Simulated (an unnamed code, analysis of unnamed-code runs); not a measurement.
Records of electronic-structure calculations.

**A hop of H in BaZrO3 (Pm-3m), charge +1**

The cell holds 81 atoms: 16 Ba, 16 Zr, 48 O and 1 H. Its edges and angles: a = 11.825 Å, b = 11.825 Å, c = 11.825 Å, α = 60.0°, β = 60.0°, γ = 60.0°. It derives from BaZrO3 (space group Pm-3m). Nearest the centre at fractional (0.416, 0.292, 0.500): H81 at 0.91 Å, O55 at 0.97 Å, Zr4 at 1.63 Å, O18 at 2.03 Å, O40 at 2.19 Å, Ba12 at 2.67 Å, O49 at 2.90 Å, O67 at 2.91 Å. The cell carries charge +1.

| Property | Result |
| --- | --- |
| method | plane-wave PAW DFT, PBEsol; relaxation of all atoms of a defect supercell at fixed charge in a uniform background (and 2 further levels or steps) |
| program | unnamed code |
| settings of one run | cutoff 420 eV, 1×1×1 k-mesh, hop length ideal 0.992465 Å |
| cost | 4 runs, 14 min in all on 8 threads of Arm Neoverse V2, shared host (the runs of this entry) |
| notes | The cell carries charge +1 in a uniform background. One k-point samples the zone, so gaps and level spacings can miss the band edges. Limits: one k-point off the zone centre stands for the whole zone; spin–orbit coupling, which can matter with heavy atoms, is left out. |
| barrier forward | 0.15 eV |
| barrier backward | 0.15 eV |
| end less start | 0.00 eV |
| hop length | 1.23 Å |
| band iterations, as the log counts them | 10 |

The top of the band lies 0.15 eV above the start and 0.15 eV above the end, which are alike in energy and neighbours. In the end relaxations the farther half of the atoms moved by 0.13 Å r.m.s. or more, so the host itself may distort at this sampling, and part of the barrier may belong to that.

[Hosts, paths, dates, database ids (printed as entryN), source tags and the programs' standing remarks are cut or masked in the printed files.]
